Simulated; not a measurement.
## The antisite Ga_Al (site 1) in Al3GaN4 (Pm) at charge 0

Aim: the structure, spin and electronic states of Ga_Al (site 1) in Al3GaN4 (Pm) with charge 0. The model is a cell of 96 host atoms with 1 Al taken out and 1 Ga put in.

Calculated with an electronic-structure code; plane-wave PAW DFT, PBEsol; relaxation and single points of a defect supercell.

## Step 1: Set-up

The cell holds 96 atoms: 35 Al, 13 Ga and 48 N. Its edges and angles: a = 10.087 Å, b = 9.390 Å, c = 10.836 Å, α = 90.0°, β = 90.0°, γ = 90.0°. It derives from Al3GaN4 (space group Pm). Nearest the centre at fractional (0.500, 0.500, 0.417): Ga66 at 0.00 Å, N85 at 1.90 Å, N69 at 1.90 Å, N23 at 1.90 Å, N78 at 1.90 Å, Al73 at 3.10 Å, Ga68 at 3.10 Å, Ga84 at 3.10 Å.

The host's dielectric constants go in as inputs: (4.99, 4.79, 4.80) for the electrons alone, (9.98, 8.63, 8.67) with the ions, from a response run on this crystal (DFPT, PBEsol) at that run's own cell.

The cell's shortest repeat is 9.4 Å.

## Step 2: Relaxation, PBEsol

Each atom starts 0.05 Å or so off its site in a random direction: a symmetric start keeps its symmetry, and would miss off-centre moves and Jahn–Teller distortions. Forces are taken at one point at (¼, ¼, ¼).

The input, q0.relax/input.yaml:

```yaml
crystal:
  lattice:
    - [5.04346018, 0.0, 0.00012639]
    - [0.0, 3.13005226, 0.0]
    - [-0.00322408, 0.0, 5.41800952]
  atoms:
    - { symbol: Al, position: [0.50022857, 0.5, 0.16733093] }
    - { symbol: Al, position: [0.00091951, 0.5, 0.83480524] }
    - { symbol: Al, position: [0.00108727, 0.0, 0.33169215] }
    - { symbol: Ga, position: [0.49941951, 0.0, 0.66620202] }
    - { symbol: "N", position: [0.11117457, 0.0, 0.66632662] }
    - { symbol: "N", position: [0.12245535, 0.5, 0.16715505] }
    - { symbol: "N", position: [0.6251239, 0.5, 0.84019356] }
    - { symbol: "N", position: [0.62319033, 0.0, 0.32629544] }
  supercell: [2, 3, 2]
  defects: [{ substitution: { at: 65, symbol: Ga } }]
basis:
  ecutwfc: 420
  xc_grid: 2
hamiltonian:
  xc: pbesol
kpoints:
  mp_grid: { grid: [1, 1, 1], shift: [0.25, 0.25, 0.25] }
scf:
  occupations: { method: fixed }
  max_iter: 80
output:
  forces: true
  charged_corrections: { epsilon: [4.99, 4.79, 4.8], static_epsilon: [9.98, 8.63, 8.67] }
relax:
  f_tol: 0.02
  max_steps: 80
  random_displacement: { amplitude: 0.05, seed: 6958 }
checkpoint:
  write: "../q0.relax.run"
  compress: false
  write_wavefunctions: true
  write_every: 100000
```

Started as:

```console
dft run input.yaml --threads 4 --pin off --max-ram 7536MiB --backend cpu --events-out ev --progress --plain --runs-dir out
```

Numbers of over 12 decimals in the logs are rounded to 6 here.

Output:

```text
[... repeated set-up lines and file paths are left out, and long positions are rounded to six places ...]
Engine: dft, aarch64-unknown-linux-gnu
Pseudopotentials: kind: paw
Pseudopotential: Al, paw, valence charge 3, recommended cutoff 420 eV (normal), Al.paw
Pseudopotential: Ga, paw, valence charge 13, recommended cutoff 420 eV (normal), Ga.paw
Pseudopotential: N, paw, valence charge 5, recommended cutoff 420 eV (normal), N.paw
Functional definition: PBEsol
  exchange = pbesol_x
  correlation = pbesol_c
Crystal: 96 atoms, lattice volume = 1026.364 Å³
Basis set: ecut = 420 eV, 20007 PW (Γ), exchange–correlation on 144×128×150 points (8 copies of the dense FFT grid, shifted against one another)
Bands: 353, of which v1, the nominal top of the filled ones, is band 257 counted from 1 (256 counted from 0)
Symmetry: 1 space group operations
k-points: 1
Non-local potential: Al, projectors of the file, l = 0: 2, l = 1: 2, l = 2: 1
Non-local potential: Ga, projectors of the file, l = 0: 2, l = 1: 2, l = 2: 3, l = 3: 1
Non-local potential: N, projectors of the file, l = 0: 2, l = 1: 2, l = 2: 1
PAW form: soft (Blöchl's): semilocal exchange-correlation on the pseudo side does not see the compensation charge
PAW frozen core: Al, regenerated for the run's functional, and the local potential with it (the file was generated under x = pbe(κ = 0.804, μ = 0.219515), c = pbe(β = 0.066725))
PAW frozen core: Ga, regenerated for the run's functional, and the local potential with it (the file was generated under x = pbe(κ = 0.804, μ = 0.219515), c = pbe(β = 0.066725))
PAW frozen core: N, regenerated for the run's functional, and the local potential with it (the file was generated under x = pbe(κ = 0.804, μ = 0.219515), c = pbe(β = 0.066725))
PAW one-centre angular grid: Al, 110 points (default); XC on 64 Gauss nodes
PAW one-centre angular grid: Ga, 590 points (default); XC on 64 Gauss nodes
PAW one-centre angular grid: N, 110 points (default); XC on 64 Gauss nodes
Initial density: superposition of atomic densities (neutral atoms: chi_scale 0, normalization atom), corrected by the library's trained network
Initial wavefunctions: pseudopotential atomic-orbital guess
Functional: x = pbesol(κ = 0.804, μ = 0.123457), c = pbesol(β = 0.046)
SCF iter   1: F=—  HF=-85302.873719 eV  |F-HF|=—  |Δ(HF+E_count)|=         —  Δρ=1.11e-2  dr2=1.33e0  ethr=1.77e-3  ⟨swp⟩=5.0  Hψ=1176  notcnv=0  defer=94
preconditioner: auto → Resta (q_TF=auto, 2.431 Å⁻¹)  ε∞=4.2  [insulator: Δε(μ)=4.187 eV  Ē_g=14.746 eV  n_scr=252 (ndim 8)  ℏωp=26.3 eV  f_vac=0.000  ε∞_Penn≈4.2]
SCF iter   2: F=—  HF=-85302.488616 eV  |F-HF|=—  |Δ(HF+E_count)|=   3.85e-1  Δρ=1.79e-3  dr2=3.56e-2  ethr=2.58e-4  ⟨swp⟩=2.0  Hψ=505  notcnv=0  defer=94
SCF iter   3: F=—  HF=-85302.482183 eV  |F-HF|=—  |Δ(HF+E_count)|=   6.43e-3  Δρ=9.31e-4  dr2=9.55e-3  ethr=6.92e-6  ⟨swp⟩=2.0  Hψ=407  notcnv=0  defer=94
SCF iter   4: F=—  HF=-85302.479487 eV  |F-HF|=—  |Δ(HF+E_count)|=   2.70e-3  Δρ=2.18e-4  dr2=5.23e-4  ethr=1.86e-6  ⟨swp⟩=2.0  Hψ=407  notcnv=0  defer=94
SCF iter   5: F=—  HF=-85302.479381 eV  |F-HF|=—  |Δ(HF+E_count)|=   1.06e-4  Δρ=9.37e-5  dr2=8.62e-5  ethr=1.02e-7  ⟨swp⟩=2.0  Hψ=518  notcnv=0  defer=94
SCF iter   6: F=-85302.479366 eV  HF=-85302.479371 eV  |F-HF|=5.00e-6  |Δ(HF+E_count)|=   9.42e-6  Δρ=2.59e-5  dr2=8.74e-6  ethr=1.95e-9  ⟨swp⟩=2.0  Hψ=1113  notcnv=0
SCF 1 converged in 6 iterations: F = -85302.479366 eV  dr2 = 8.74e-6
  greatest PAW one-centre occupation: 0.996 electrons in one spin orbital (limit 2), on the Ga atom at site 65 (counted from 0), in its partial waves of l = 2
relax step   1: F+E_penalty+E_count = -85302.47936623 eV  Δ(F+E_penalty+E_count) = +0.000e0 eV  max|allowed force component| = 2.244e0 eV/Å  Δτ_max = 0.0000 Å  (6 SCF iters, dr2 threshold 1.00e-5 eV, accepted)
[... the SCF cycles and remarks between the steps are left out from here to the last step ...]
relax step   2: F+E_penalty+E_count = -85304.31933705 eV  Δ(F+E_penalty+E_count) = -1.840e0 eV  max|allowed force component| = 9.726e-1 eV/Å  Δτ_max = 0.0596 Å  (6 SCF iters, dr2 threshold 1.00e-4 eV, accepted)
relax step   3: F+E_penalty+E_count = -85305.14902167 eV  Δ(F+E_penalty+E_count) = -8.297e-1 eV  max|allowed force component| = 4.405e-2 eV/Å  Δτ_max = 0.0595 Å  (6 SCF iters, dr2 threshold 5.91e-5 eV, accepted)
relax step   4: F+E_penalty+E_count = -85305.14902321 eV  Δ(F+E_penalty+E_count) = -1.534e-6 eV  max|allowed force component| = 4.405e-2 eV/Å  Δτ_max = 0.0000 Å  (4 SCF iters, accepted)
SCF iter   1: F=—  HF=-85305.152846 eV  |F-HF|=—  |Δ(HF+E_count)|=         —  Δρ=3.13e-4  dr2=7.29e-4  ethr=2.70e-6  ⟨swp⟩=4.0  Hψ=690  notcnv=0  defer=94
SCF iter   2: F=—  HF=-85305.152681 eV  |F-HF|=—  |Δ(HF+E_count)|=   1.66e-4  Δρ=1.55e-4  dr2=1.71e-4  ethr=1.42e-7  ⟨swp⟩=2.0  Hψ=565  notcnv=0  defer=92
SCF iter   3: F=—  HF=-85305.152640 eV  |F-HF|=—  |Δ(HF+E_count)|=   4.09e-5  Δρ=4.42e-5  dr2=1.85e-5  ethr=3.33e-8  ⟨swp⟩=2.0  Hψ=486  notcnv=0  defer=92
SCF iter   4: F=—  HF=-85305.149978 eV  |F-HF|=—  |Δ(HF+E_count)|=   2.66e-3  Δρ=1.28e-5  dr2=1.45e-6  ethr=3.59e-9  ⟨swp⟩=2.0  Hψ=518  notcnv=0  defer=92
SCF iter   5: F=—  HF=-85305.149978 eV  |F-HF|=—  |Δ(HF+E_count)|=   8.02e-8  Δρ=5.00e-6  dr2=2.38e-7  ethr=2.83e-10  ⟨swp⟩=2.0  Hψ=514  notcnv=0  defer=92
SCF iter   6: F=-85305.149978 eV  HF=-85305.149978 eV  |F-HF|=3.96e-9  |Δ(HF+E_count)|=   7.27e-8  Δρ=1.12e-6  dr2=1.11e-8  ethr=1.95e-11  ⟨swp⟩=4.0  Hψ=872  notcnv=0
SCF 5 converged in 6 iterations: F = -85305.149978 eV  dr2 = 1.11e-8
relax step   5: F+E_penalty+E_count = -85305.14997830 eV  Δ(F+E_penalty+E_count) = -9.551e-4 eV  max|allowed force component| = 4.642e-3 eV/Å  Δτ_max = 0.0029 Å  (6 SCF iters, accepted)
NSCF: frozen V_eff on 1 k-points
the band table was solved once a step of the walk had ended and its energy, with any forces and stress, was formed, with the checks that follow a solve (1629 applications of the Hamiltonian). They found nothing against the state; [...]
SCF converged after 6 iterations
Free energy (F): -85305.149978 eV
Harris-Foulkes:  -85305.149978 eV  (|F-HF|=3.96e-9)
Internal energy: -85305.149978 eV  (E = F + TS)
E sigma→0 (E₀):  -85305.149978 eV
Fermi energy:    7.611222 eV
--- Per-component energies (eV) ---
  E_band       = 250.033826
  E_kinetic    = 8765.898376
  E_local      = -40326.481799  (includes V_loc(G=0)·N_el)
  E_nonlocal   = 8131.192683
  E_hartree    = 17841.421713
  E_xc         = -5184.981877
  E_vxc        = -5502.750551  (∫ρ·V_xc dr)
  E_paw        = -47210.415849  (= ΣΔE_a)
  E_vpaw       = -6500.671360  (= ΣTr[D̂ρ^β])
  E_aug_tail   = 0.003499  (compensation charges beyond the density's cutoff)
  E_ewald      = -27335.024046
  E_core_change = 13.237321  (= ΣΔE_core)
  E_smearing   = -0.000000  (= −TS)
  E_closure    = 0.000000  (closes the sum)
  Σ components = -85305.149978   (vs F -85305.149978, Δ=0.00e0)
--- Forces (eV/Å), atoms counted from 1 ---
  atom   1  Al     0.00237238    -0.00021041    -0.00016329
  atom   2  Al    -0.00145038     0.00033389     0.00064353
  [... 17 atoms left out ...]
  atom  20  Ga     0.00180694    -0.00057404     0.00182693
  [... 2 atoms left out ...]
  atom  23  N     -0.00093006     0.00032174     0.00027118
  [... 1 atom left out ...]
  atom  25  Al    -0.00005226    -0.00107658    -0.00094296
  [... 40 atoms left out ...]
  atom  66  Ga     0.00133657     0.00055443    -0.00019903
  [... 1 atom left out ...]
  atom  68  Ga    -0.00210130    -0.00118620     0.00002139
  atom  69  N      0.00031055    -0.00137938    -0.00174730
  [... 3 atoms left out ...]
  atom  73  Al    -0.00210837    -0.00036512    -0.00236005
  [... 4 atoms left out ...]
  atom  78  N      0.00007126     0.00030774     0.00226700
  [... 5 atoms left out ...]
  atom  84  Ga    -0.00464313    -0.00220578     0.00143748
  atom  85  N     -0.00019275     0.00096260    -0.00245247
  [... 11 atoms left out ...]
  max |Σ_I F_I| component: 1.26e-4 eV/Å
--- Band table (eV) ---
  k-point 0: bands = ["-7.4519", "-7.1280", "-7.0719", "-7.0205", [... 345 left out ...] "17.4900", "17.5176", "17.5328", "17.5653"]
--- Relaxed structure (5 steps of the walk, 5 accepted, 0 SCFs on fresh bases) ---
  F+E_penalty+E_count = -85305.14997830 eV   max|allowed force component| = 4.642e-3 eV/Å
  atoms:
    - { symbol: Al, position: [0.250026, 0.166716, 0.083442] }
    - { symbol: Al, position: [0.000282, 0.166659, 0.417339] }
    [... 17 atoms left out ...]
    - { symbol: Ga, position: [0.248491, 0.332749, 0.332475] }
    [... 2 atoms left out ...]
    - { symbol: N, position: [0.307032, 0.500255, 0.419862] }
    [... 1 atom left out ...]
    - { symbol: Al, position: [0.248894, 0.500167, 0.584319] }
    [... 40 atoms left out ...]
    - { symbol: Ga, position: [0.499545, 0.500207, 0.417351] }
    [... 1 atom left out ...]
    - { symbol: Ga, position: [0.750495, 0.333213, 0.332790] }
    - { symbol: N, position: [0.557071, 0.329847, 0.331084] }
    [... 3 atoms left out ...]
    - { symbol: Al, position: [0.750902, 0.500142, 0.583961] }
    [... 4 atoms left out ...]
    - { symbol: N, position: [0.562608, 0.500160, 0.587499] }
    [... 5 atoms left out ...]
    - { symbol: Ga, position: [0.750509, 0.667142, 0.332770] }
    - { symbol: N, position: [0.557055, 0.670552, 0.331069] }
    [... 11 atoms left out ...]
```

Wall time 98 s (4 threads of Arm Neoverse V1, shared host); peak memory 2.2 GiB; 6.2 min of CPU time.

The steps of the relaxation:

```
step  energy less that of the first step (eV)  largest force component (eV/Å)
   1                                   0.0000                          2.2442
   2                                  -1.8400                          0.9726
   3                                  -2.6697                          0.0441
   4                                  -2.6697                          0.0440
   5                                  -2.6706                          0.0046
```

The atoms that moved most (Å, from the sites as typed, ahead of the random displacement, the mean shift of all atoms taken out):

```
atom      dx      dy      dz  length
 N23  -0.054   0.001  -0.001   0.054
 N78   0.015   0.000   0.044   0.047
 N85   0.016   0.035  -0.021   0.044
 N69   0.016  -0.035  -0.021   0.044
Ga36  -0.011   0.007  -0.005   0.014
Ga20  -0.011  -0.007  -0.005   0.014
Al25  -0.011   0.000   0.009   0.014
Al73   0.009   0.000   0.005   0.010
```

The largest force component ends at 0.0046 eV/Å, within the tolerance of 0.02 eV/Å. The energy fell by 2.67 eV, counted from the randomly displaced start.

Neighbours of Ga66 at the end:

```
atom  distance (Å)
 N85         1.942
 N69         1.942
 N23         1.942
 N78         1.950
Al25         3.110
Al73         3.112
Ga84         3.116
Ga68         3.116
Ga36         3.119
Ga20         3.119
Al91         3.122
Al75         3.123
Al50         3.136
Al82         3.136
Al83         3.154
Al67         3.154
```

[end of part 1 of 2]

[Logs are printed without paths, hosts, clocks, repeated set-up lines and the standing remarks that a program may print on its own settings, such as how far it seeks lower states.]

[Hosts, paths, dates, database ids (printed as entryN), source tags and the programs' standing remarks are cut or masked in the printed files.]

[A defect's name tells the site on which it was built; relaxed atoms can leave that site.]

[For some hosts the program warned that the k-mesh of the response run may be too coarse for force constants and the static dielectric constant; such warnings are not shown here.]
